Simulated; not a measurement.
# Angle-resolved view of the (001) face of MoSi2 (12-atom slab), part 4 of 4

How far below the vacuum do the levels of the (001) face of MoSi2 (12-atom slab) lie, and where along the normal do they sit?

DFT, PBE, plane-wave PAW, scalar-relativistic; PAW set soft_1.

So far, work function, upper face (eV): step 3 (relaxation) 4.49; step 4 (bands by layer) 4.47.

### 6. Z+1 stand-in on atom 9

System of this step: Si31Mo16P. The cell holds 48 atoms: 31 Si, 16 Mo and 1 P. Cell: a = 6.400 Å, b = 6.400 Å, c = 30.417 Å, α = 90.0°, β = 90.0°, γ = 90.0°. It derives from Si2Mo. Regions: L1, 4 atoms (4 Si); L2, 4 atoms (4 Mo); L3, 4 atoms (1 P and 3 Si); mid, 8 atoms (8 Si); rest, 28 atoms (16 Si and 12 Mo). Vacuum lies along c.

The same swap on atom 9.

File input.yaml:

```yaml
crystal:
  lattice:
    - [6.4, 0.0, 0.0]
    - [0.0, 6.4, 0.0]
    - [0.0, 0.0, 30.417074]
  atoms:
    - { symbol: Si, position: [0.25, 0.25, 0.7341751523] }
    - { symbol: Si, position: [0.25, 0.75, 0.7341751523] }
    - { symbol: Si, position: [0.75, 0.25, 0.7341751523] }
    - { symbol: Si, position: [0.75, 0.75, 0.7341751523] }
    - { symbol: Mo, position: [0.5, 0.5, 0.6934121933] }
    - { symbol: Mo, position: [0.5, 1.0, 0.6934121933] }
    - { symbol: Mo, position: [1.0, 0.5, 0.6934121933] }
    - { symbol: Mo, position: [1.0, 1.0, 0.6934121933] }
    - { symbol: P, position: [0.25, 0.25, 0.6512594701] }
    - { symbol: Si, position: [0.25, 0.75, 0.6512594701] }
    - { symbol: Si, position: [0.75, 0.25, 0.6512594701] }
    - { symbol: Si, position: [0.75, 0.75, 0.6512594701] }
    - { symbol: Si, position: [0.5, 0.5, 0.6080307642] }
    - { symbol: Si, position: [0.5, 1.0, 0.6080307642] }
    - { symbol: Si, position: [1.0, 0.5, 0.6080307642] }
    - { symbol: Si, position: [1.0, 1.0, 0.6080307642] }
    - { symbol: Mo, position: [0.25, 0.25, 0.564610094] }
    - { symbol: Mo, position: [0.25, 0.75, 0.564610094] }
    - { symbol: Mo, position: [0.75, 0.25, 0.564610094] }
    - { symbol: Mo, position: [0.75, 0.75, 0.564610094] }
    - { symbol: Si, position: [0.5, 0.5, 0.521450551] }
    - { symbol: Si, position: [0.5, 1.0, 0.521450551] }
    - { symbol: Si, position: [1.0, 0.5, 0.521450551] }
    - { symbol: Si, position: [1.0, 1.0, 0.521450551] }
    - { symbol: Si, position: [0.25, 0.25, 0.478549449] }
    - { symbol: Si, position: [0.25, 0.75, 0.478549449] }
    - { symbol: Si, position: [0.75, 0.25, 0.478549449] }
    - { symbol: Si, position: [0.75, 0.75, 0.478549449] }
    - { symbol: Mo, position: [0.5, 0.5, 0.435389906] }
    - { symbol: Mo, position: [0.5, 1.0, 0.435389906] }
    - { symbol: Mo, position: [1.0, 0.5, 0.435389906] }
    - { symbol: Mo, position: [1.0, 1.0, 0.435389906] }
    - { symbol: Si, position: [0.25, 0.25, 0.3919692358] }
    - { symbol: Si, position: [0.25, 0.75, 0.3919692358] }
    - { symbol: Si, position: [0.75, 0.25, 0.3919692358] }
    - { symbol: Si, position: [0.75, 0.75, 0.3919692358] }
    - { symbol: Si, position: [0.5, 0.5, 0.3487405299] }
    - { symbol: Si, position: [0.5, 1.0, 0.3487405299] }
    - { symbol: Si, position: [1.0, 0.5, 0.3487405299] }
    - { symbol: Si, position: [1.0, 1.0, 0.3487405299] }
    - { symbol: Mo, position: [0.25, 0.25, 0.3065878067] }
    - { symbol: Mo, position: [0.25, 0.75, 0.3065878067] }
    - { symbol: Mo, position: [0.75, 0.25, 0.3065878067] }
    - { symbol: Mo, position: [0.75, 0.75, 0.3065878067] }
    - { symbol: Si, position: [0.5, 0.5, 0.2658248477] }
    - { symbol: Si, position: [0.5, 1.0, 0.2658248477] }
    - { symbol: Si, position: [1.0, 0.5, 0.2658248477] }
    - { symbol: Si, position: [1.0, 1.0, 0.2658248477] }
kpoints:
  mp_grid: { grid: [6, 6, 1] }
scf:
  occupations: { method: fermi_dirac, width: 0.05 }
  n_extra_bands: 13
hamiltonian:
  xc: pbe
  pseudopotentials: { kind: paw, paw: { folder: soft_1 } }
output:
  forces: true
  write_potential: true
  volumetric_format: []
efield:
  axis: 3
  dipole_correction: true
```

On the command line:

```sh
$ dft run input.yaml --threads 4 --pin off --max-ram 14336MiB --backend cpu --events-out ev --progress --plain --runs-dir out
```

Numbers of over 12 decimals in the logs are rounded to 6 here.

Log:

```text
[...]
Crystal: 48 atoms, lattice volume = 1245.883 Å³
Basis set: ecut = 420 eV, 24321 PW (Γ), exchange–correlation on 90×90×432 points (8 copies of the dense FFT grid, shifted against one another)
Bands: 190, of which v1, the nominal top of the filled ones, is band 177 counted from 1 (176 counted from 0)
Symmetry: 8 space group operations
[...]
k-point 0: bands = [... 173 lower, 5.8761, 5.9550, 5.9550, 6.4408, 6.4417, 6.4417, 6.4956, 6.5096, ... 9 higher]
  k-point 1: bands = [... 173 lower, 5.9499, 6.0100, 6.0504, 6.1190, 6.1881, 6.2334, 6.2569, 6.3711, ... 9 higher]
  k-point 2: bands = [... 173 lower, 5.8660, 5.8814, 5.9753, 6.0221, 6.1180, 6.3415, 6.3947, 6.4651, ... 9 higher]
  k-point 9: bands = [... 173 lower, 5.6622, 5.6649, 5.6649, 6.6601, 6.6601, 6.7217, 6.7463, 6.8636, ... 9 higher]
[key lines of the parts left out:]
SCF converged after 14 iterations
Free energy (F): -99774.213962 eV
Fermi energy:    6.141202 eV
Dipole field:    D = 0.001587 V/Å  (p = 0.010929 e·Å, saw-weighted, corrected)
Work function:   Φ+ = 4.4100 eV   Φ− = 4.4582 eV
```

Elapsed: 3.7 min, on 4 threads of Intel Xeon at 2.50GHz (Skylake/Cascade Lake), shared host; peak memory 5.1 GiB; 14 min of CPU time.

This step gave:

| Quantity | Value |
| --- | --- |
| free energy | -99774.2140 eV |
| energy at zero smearing | -99774.1592 eV |
| smearing term TS | 0.1096 eV |
| Fermi energy | 6.141 eV |

### 7. Z+1 stand-in on atom 21

System of this step: Si31Mo16P. The cell holds 48 atoms: 31 Si, 16 Mo and 1 P. Its edges and angles: a = 6.400 Å, b = 6.400 Å, c = 30.417 Å, α = 90.0°, β = 90.0°, γ = 90.0°. It derives from Si2Mo. Regions: L1, 4 atoms (4 Si); L2, 4 atoms (4 Mo); L3, 4 atoms (4 Si); mid, 8 atoms (1 P and 7 Si); rest, 28 atoms (16 Si and 12 Mo). Vacuum lies along c.

The same swap on atom 21.

Changes to input.yaml since step 6:

```diff
@@ -14,3 +14,3 @@
     - { symbol: Mo, position: [1.0, 1.0, 0.6934121933] }
-    - { symbol: P, position: [0.25, 0.25, 0.6512594701] }
+    - { symbol: Si, position: [0.25, 0.25, 0.6512594701] }
     - { symbol: Si, position: [0.25, 0.75, 0.6512594701] }
@@ -26,3 +26,3 @@
     - { symbol: Mo, position: [0.75, 0.75, 0.564610094] }
-    - { symbol: Si, position: [0.5, 0.5, 0.521450551] }
+    - { symbol: P, position: [0.5, 0.5, 0.521450551] }
     - { symbol: Si, position: [0.5, 1.0, 0.521450551] }
```

Log:

```text
[...]
Crystal: 48 atoms, lattice volume = 1245.883 Å³
Basis set: ecut = 420 eV, 24321 PW (Γ), exchange–correlation on 90×90×432 points (8 copies of the dense FFT grid, shifted against one another)
Bands: 190, of which v1, the nominal top of the filled ones, is band 177 counted from 1 (176 counted from 0)
Symmetry: 8 space group operations
[...]
k-point 0: bands = [... 173 lower, 5.9253, 5.9321, 5.9347, 6.3802, 6.3811, 6.3811, 6.4938, 6.5315, ... 9 higher]
  k-point 1: bands = [... 173 lower, 5.9861, 5.9887, 6.1059, 6.1237, 6.1862, 6.2023, 6.2133, 6.3285, ... 9 higher]
  k-point 2: bands = [... 173 lower, 5.8423, 5.9823, 5.9836, 6.0597, 6.0959, 6.3281, 6.3558, 6.4492, ... 9 higher]
  k-point 9: bands = [... 173 lower, 5.6528, 5.6572, 5.6572, 6.5987, 6.5987, 6.6779, 6.6982, 7.0347, ... 9 higher]
[key lines of the parts left out:]
SCF converged after 12 iterations
Free energy (F): -99774.185198 eV
Fermi energy:    6.143069 eV
Dipole field:    D = -0.000175 V/Å  (p = -0.001206 e·Å, saw-weighted, corrected)
Work function:   Φ+ = 4.4537 eV   Φ− = 4.4483 eV
```

Elapsed: 3.3 min, on 4 threads; peak memory 5.1 GiB.

This step gave:

```
free energy             : -99774.1852 eV
energy at zero smearing : -99774.1288 eV
smearing term TS        : 0.1128 eV
Fermi energy            : 6.143 eV
```

### 8. Shifts from the Z+1 runs

An atom with a screened core hole acts like the next element, so the difference of two such total energies is the shift between the two sites; positive is more bound. Shifts count from the last listed atom of each element.

| atom | region | replaced by | shell meant | free energy (eV) | shift (eV) |
| --- | --- | --- | --- | --- | --- |
| Si1 | layer 1 | P | 2p | -99775.023 | -0.84 |
| Si9 | layer 3 | P | 2p | -99774.214 | -0.03 |
| Si21 | middle | P | 2p | -99774.185 | +0.00 |

The stand-in's nearest image is 6.4 Å away. The method gives no absolute levels and the same shift for every shell of an atom.

### 9. What came out

```yaml
work_function: 4.47 eV
states_held_at_the_top: -0.17 eV at X (42 % on each face); 0.49 eV at Γ (42 % on each face); 0.50 eV at Γ (45 % on each face); 1.15 eV at Γ (37 % on each face)
si_core_shifts_among_the_listed_atoms_from_the_last_listed_one: -0.84 to +0.00 eV
```

In words: The Fermi level of the (001) face of MoSi2 (12-atom slab) lies 4.47 eV below the vacuum. 7 levels of weight over 0.3 between −3.0 and 2.7 eV at the labelled points keep to the outer layers (over 36 % in the top region, under 6 % in the middle), as surface states do; of these the nearest to the zero is at -0.17 eV (X). Core shifts by the Z+1 route: Si -0.84 to +0.00 eV. Among the sites run, the most bound Si 2p level is that of Si21 (middle), bonded to 5 Si and 5 Mo; the least bound, 0.84 eV shallower, that of Si1 (layer 1), bonded to 4 Mo and 1 Si. At 21.2 eV the valence spectrum has its highest listed peaks within 10.8 eV at 0.5 eV (Mo 4d) and 2.1 eV (Mo 4d). At 1486.7 eV the valence spectrum has its highest listed peaks within 13 eV at 0.5 eV (Mo 4d), 2.1 eV (Mo 4d) and 8.9 eV (Si 3s). The shell named is the one with most of the intensity, cross sections included, not always the one with most states there. In the main run, from 1486.7 eV towards hard X-rays the Si 3s share grows by 24 points, as its cross section falls more slowly with photon energy than those of the shells it gains on.

[Logs are printed without paths, hosts, clocks, repeated set-up lines and the standing remarks that a program may print on its own settings, such as how far it seeks lower states.]

[Hosts, paths, dates, database ids (printed as entryN), source tags and the programs' standing remarks are cut or masked in the printed files.]

[Maps of the electrostatic potential energy from the program leave out the sawtooth potential of an applied field or a dipole correction, so their vacuum need not be flat; work functions include it.]
